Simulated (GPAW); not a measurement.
FeAs2 (Lollingite), treated twice.

```
Fe As
1.0
     5.30120    0.00000    0.00000
     0.00000    5.98580    0.00000
     0.00000    0.00000    2.88220
Fe As
2 4
Cartesian
  0.0000 0.0000 0.0000
  2.6506 2.9929 1.4411
  0.9346 2.1693 0.0000
  4.3666 3.8165 0.0000
  3.5852 0.8236 1.4411
  1.7160 5.1622 1.4411
```

The cell and positions come from the Crystallography Open Database and are kept as given unless a step says otherwise.

The first (GPAW, G0W0 on LDA, PAW, 2×2×4 mesh, 148 bands, screening to 80 eV, Godby-Needs plasmon pole) moved the gap on the mesh from 0.28 eV to 0.47 eV.

What gap does the second give (GPAW, G0W0 on LDA, PAW, 2×2×4 mesh, 148 bands, screening to 80 eV, full frequency, Hilbert transform)?

0.47 eV, that is −0.002 eV from the first. These two treatments agree here; that need not hold for other pole counts or grids.

These stock PAW sets were not made for GW; the filled d or f shell of As lies in the frozen core, which bears on start and correction.

The 2×2×4 mesh is coarse for this cell, which bears on the long-range parts of exchange and screening.

Wall times in the study that this comes from, which may hold more runs than are used here (GPAW, LDA, FeAs2, 6 atoms, k-mesh 2×2×4, cutoff 600 eV), all on 4 MPI ranks of Arm Neoverse V2, shared host:

| run | bands | screening cutoff | frequencies | wall time |
| --- | --- | --- | --- | --- |
| states at fixed density | 158 | – | – | 65 s |
| G0W0 | 148 | 80 eV | plasmon pole | 43 s |
| G0W0 | 148 | 80 eV | full frequency | 77 s |

Each time is that of one step. Some steps read the files of earlier runs, which need not all be listed here.

[Paths, hosts, dates, memory and timing lines, banners, echoed tables and standing remarks are left out of the program output.]

[Logs are printed without paths, hosts, clocks, repeated set-up lines and the standing remarks that a program may print on its own settings, such as how far it seeks lower states.]

[Runs of the session that timed out or met a known fault of the program may be left out.]

[Hosts, paths, dates, database ids (printed as entryN), source tags and the programs' standing remarks are cut or masked in the printed files.]
